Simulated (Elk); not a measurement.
# Which kernel shows the exciton? All-electron spectra of CaF2 (Fluorite), part 2 of 2

Aim: the absorption spectrum of CaF2 (Fluorite) from independent particles, RPA, two TDDFT kernels and the Bethe-Salpeter equation.

Elk 11.2.3 (patched build); PBE with a scissors shift, linear response and BSE, all-electron APW+lo. Known limits of the many-body steps: not at the basis limit; coarse k mesh; bindings not settled in the k mesh.

So far. Step 8 (Adiabatic LDA kernel): ε(0) = 2.07, tallest peak 4.78 at 13.56 eV. Step 10 (BSE): ε(0) = 1.47, tallest peak 6.97 at 10.36 eV; lowest state 9.446 eV.

### Step 11. BSE, triplet (no exchange term)

Level of this step: Bethe-Salpeter equation on PBE with a scissors shift, all-electron APW+lo (Elk).

Contents of elk.in:

```
tasks
  185
  186
  187

xctype
  20

rgkmax
  8.5

gmaxvr
  18.0

lmaxapw
  10

lmaxo
  8

nxlo
  2

lorbcnd
  .true.

autolinengy
  .true.

tshift
  .false.

ngridk
  4 4 4

vkloff
  0.05 0.15 0.25

nempty
  10

swidth
  0.00551

scissor
  0.12372

gmaxrf
  2.5

wplot
  398 100 0
  0.0 0.7320

optcomp
  1 1
  2 2
  3 3

nvbse
  4

ncbse
  4

hxbse
  .false.

sppath
  './'

avec
  0.0000000000 5.1608420464 5.1608420464
  5.1608420464 0.0000000000 5.1608420464
  5.1608420464 5.1608420464 -0.0000000000

atoms
  2
  'Ca.in'
  1
  0.0000000000 0.0000000000 0.0000000000
  'F.in'
  2
  0.2500000000 0.2500000000 0.2500000000
  0.7500000000 0.7500000000 0.7500000000
```

The run is started by

```bash
> OMP_NUM_THREADS=4 elk > log
```

Numbers of over 12 decimals in the logs are rounded to 6 here.

Output:

```text
┌─────────────────────────────────┐
│ Elk code version 11.2.3 started │
└─────────────────────────────────┘

Info(readinput): the functional depends on the density's gradient
 muffin-tin radial points multiplied by    2.00000
 (not where nrmtscf is given)

┌────────────────────┐
│ Current task : 185 │
└────────────────────┘

Info(writehmlbse): setting up BSE Hamiltonian matrix
Info(hmldbse): 1 of 64 k-points
Info(hmldbse): 2 of 64 k-points
[... further progress lines ...]

Info(writehmlbse): BSE Hamiltonian matrix written to HMLBSE.OUT

┌────────────────────┐
│ Current task : 186 │
└────────────────────┘
Info(writeevbse): diagonalising the BSE Hamiltonian matrix

Info(writeevbse):
 BSE eigenvectors and eigenvalues written to EVBSE.OUT
 BSE eigenvalues written to EIGVAL_BSE.OUT

┌────────────────────┐
│ Current task : 187 │
└────────────────────┘

Info(dielectric_bse):
 dielectric tensor written to EPSILON_BSE_ij.OUT
 for components
  i = 1, j = 1
  i = 2, j = 2
  i = 3, j = 3

┌──────────────────┐
│ Elk code stopped │
└──────────────────┘
```

Wall time 52 s (4 threads of Arm Neoverse V1, shared host); peak memory 0.17 GiB.

The lowest triplet lies at 9.360 eV; without spin-orbit coupling triplets are dark, so no spectrum is read.

### Step 12. BSE, no direct term

Changes to elk.in since step 11:

```diff
@@ -65,3 +65,3 @@
 
-hxbse
+hdbse
   .false.
```

The run is started by

```bash
> OMP_NUM_THREADS=4 elk > log
```

Output:

```text
┌─────────────────────────────────┐
│ Elk code version 11.2.3 started │
└─────────────────────────────────┘

Info(readinput): the functional depends on the density's gradient
 muffin-tin radial points multiplied by    2.00000
 (not where nrmtscf is given)

┌────────────────────┐
│ Current task : 185 │
└────────────────────┘

Info(writehmlbse): setting up BSE Hamiltonian matrix
Info(hmlxbse): 1 of 64 k-points
Info(hmlxbse): 3 of 64 k-points
[... further progress lines ...]

Info(writehmlbse): BSE Hamiltonian matrix written to HMLBSE.OUT

┌────────────────────┐
│ Current task : 186 │
└────────────────────┘
Info(writeevbse): diagonalising the BSE Hamiltonian matrix

Info(writeevbse):
 BSE eigenvectors and eigenvalues written to EVBSE.OUT
 BSE eigenvalues written to EIGVAL_BSE.OUT

┌────────────────────┐
│ Current task : 187 │
└────────────────────┘

Info(dielectric_bse):
 dielectric tensor written to EPSILON_BSE_ij.OUT
 for components
  i = 1, j = 1
  i = 2, j = 2
  i = 3, j = 3

┌──────────────────┐
│ Elk code stopped │
└──────────────────┘
```

Run time: 20 s. Hardware: 4 threads; peak memory 0.18 GiB; 96 s of CPU time.

ε(0) = 1.36, tallest peak 4.16 at 13.56 eV; lowest state 11.008 eV.

### Step 13. BSE, fewer transitions

Changes to elk.in since step 12:

```diff
@@ -60,9 +60,6 @@
 nvbse
-  4
+  3
 
 ncbse
-  4
-
-hdbse
-  .false.
+  3
```

The run is started by

```bash
> OMP_NUM_THREADS=4 elk > log
```

Output:

```text
┌─────────────────────────────────┐
│ Elk code version 11.2.3 started │
└─────────────────────────────────┘

Info(readinput): the functional depends on the density's gradient
 muffin-tin radial points multiplied by    2.00000
 (not where nrmtscf is given)

┌────────────────────┐
│ Current task : 185 │
└────────────────────┘

Info(writehmlbse): setting up BSE Hamiltonian matrix
Info(hmlxbse): 1 of 64 k-points
Info(hmlxbse): 2 of 64 k-points
[... further progress lines ...]

Info(writehmlbse): BSE Hamiltonian matrix written to HMLBSE.OUT

┌────────────────────┐
│ Current task : 186 │
└────────────────────┘
Info(writeevbse): diagonalising the BSE Hamiltonian matrix

Info(writeevbse):
 BSE eigenvectors and eigenvalues written to EVBSE.OUT
 BSE eigenvalues written to EIGVAL_BSE.OUT

┌────────────────────┐
│ Current task : 187 │
└────────────────────┘

Info(dielectric_bse):
 dielectric tensor written to EPSILON_BSE_ij.OUT
 for components
  i = 1, j = 1
  i = 2, j = 2
  i = 3, j = 3

┌──────────────────┐
│ Elk code stopped │
└──────────────────┘
```

Elapsed: 49 s, on 4 threads; peak memory 0.16 GiB; 3.6 min of CPU time.

ε(0) = 1.30, tallest peak 3.97 at 10.51 eV; lowest state 9.501 eV.

### Step 14. BSE, beyond Tamm-Dancoff

Changes to elk.in since step 13:

```diff
@@ -60,6 +60,9 @@
 nvbse
-  3
+  4
 
 ncbse
-  3
+  4
+
+bsefull
+  .true.
```

The run is started by

```bash
> OMP_NUM_THREADS=4 elk > log
```

Output:

```text
┌─────────────────────────────────┐
│ Elk code version 11.2.3 started │
└─────────────────────────────────┘

Info(readinput): the functional depends on the density's gradient
 muffin-tin radial points multiplied by    2.00000
 (not where nrmtscf is given)

┌────────────────────┐
│ Current task : 185 │
└────────────────────┘

Info(writehmlbse): setting up BSE Hamiltonian matrix
Info(hmlxbse): 1 of 64 k-points
Info(hmlxbse): 3 of 64 k-points
[... further progress lines ...]

Info(writehmlbse): BSE Hamiltonian matrix written to HMLBSE.OUT

┌────────────────────┐
│ Current task : 186 │
└────────────────────┘
Info(writeevbse): diagonalising the BSE Hamiltonian matrix

Info(writeevbse):
 BSE eigenvectors and eigenvalues written to EVBSE.OUT
 BSE eigenvalues written to EIGVAL_BSE.OUT

┌────────────────────┐
│ Current task : 187 │
└────────────────────┘

Info(dielectric_bse):
 dielectric tensor written to EPSILON_BSE_ij.OUT
 for components
  i = 1, j = 1
  i = 2, j = 2
  i = 3, j = 3

┌──────────────────┐
│ Elk code stopped │
└──────────────────┘
```

The job ended after 2.4 min (4 threads; peak memory 0.24 GiB).

ε(0) = 1.47, tallest peak 6.98 at 10.36 eV; lowest state 9.446 eV.

### Step 15. BSE, more valence bands than there are

Changes to elk.in since step 14:

```diff
@@ -60,3 +60,3 @@
 nvbse
-  4
+  200
 
@@ -64,5 +64,2 @@
   4
-
-bsefull
-  .true.
```

The run is started by

```bash
> OMP_NUM_THREADS=4 elk > log
```

Output:

```text
┌─────────────────────────────────┐
│ Elk code version 11.2.3 started │
└─────────────────────────────────┘

Info(readinput): the functional depends on the density's gradient
 muffin-tin radial points multiplied by    2.00000
 (not where nrmtscf is given)

┌────────────────────┐
│ Current task : 185 │
└────────────────────┘

Error(genidxbse): not enough valence states, reduce nvbse
```

The job ended after 0.45 s (4 threads; peak memory 0.1 GiB).

The run stopped with an error after 0.45 s.

The program's words: Error(genidxbse): not enough valence states, reduce nvbse

The fault put into this input: more valence bands than there are.

### Step 16. The spectra together

All on the shifted 4×4×4 mesh, broadened by 0.15 eV. Times are wall times on 4 threads of Arm Neoverse V1, shared host, good to a factor of about two. BSE times leave out the screening step.

```csv
level,ε(0),tallest peak (eV),height,lowest state (eV),binding (eV),time
independent particles,2.08,13.51,4.73,-,-,2 s
RPA with local fields,2.03,14.16,4.52,-,-,7.5 s
bootstrap kernel,2.59,11.86,20.0,-,-,7.6 s
adiabatic LDA kernel,2.07,13.56,4.78,-,-,9 s
BSE,1.47,10.36,6.97,9.446,1.554,69 s
"BSE, triplet (no exchange term)",-,-,-,9.360,1.641,52 s
"BSE, no direct term",1.36,13.56,4.16,11.008,-0.007,20 s
"BSE, fewer transitions",1.30,10.51,3.97,9.501,1.499,49 s
"BSE, beyond Tamm-Dancoff",1.47,10.36,6.98,9.446,1.554,2.4 min
```

### Step 17. What came out

| Item | Value |
| --- | --- |
| PBE gap | 7.30 eV |
| TB09 gap | 10.92 eV (loop not fully converged; the shift rests on it) |
| lowest exciton, BSE | 9.45 eV (not settled in the k mesh) |
| kernel nearest to BSE | bootstrap kernel |

Judged by the weight under ε₂ up to 1 eV above the direct gap, bootstrap kernel comes nearest to BSE (137 % of it); the others hold 8 % (adiabatic LDA kernel), 8 % (independent particles) and 8 % (RPA with local fields). BSE puts the lowest exciton at 9.45 eV, 1.55 eV under the least direct gap on this mesh; one mesh cell's Coulomb term is 1.46 eV, so the binding is not shown settled. Local fields lower ε(0) from 2.08 to 2.03. BSE gives 1.47 from its narrow window of bands, against 1.36 without the direct term. No kernel puts its tallest peak under the direct gap; smaller peaks under it are not judged by this test. The variant «triplet (no exchange term)» moves the lowest state by −0.087 eV. The variant «no direct term» moves the lowest state by +1.561 eV. The variant «fewer transitions» moves the lowest state by +0.055 eV. The variant «beyond Tamm-Dancoff» moves the lowest state by under 1 meV. The mesh is coarse, so peak shapes are jagged and only trends between levels carry over. The shifted mesh breaks the symmetry, so axes that should agree can differ.

[Paths, hosts, dates, memory and timing lines, banners, echoed tables and standing remarks are left out of the program output.]

[Logs are printed without paths, hosts, clocks, repeated set-up lines and the standing remarks that a program may print on its own settings, such as how far it seeks lower states.]

[Runs of the session that timed out or met a known fault of the program may be left out.]

[Hosts, paths, dates, database ids (printed as entryN), source tags and the programs' standing remarks are cut or masked in the printed files.]
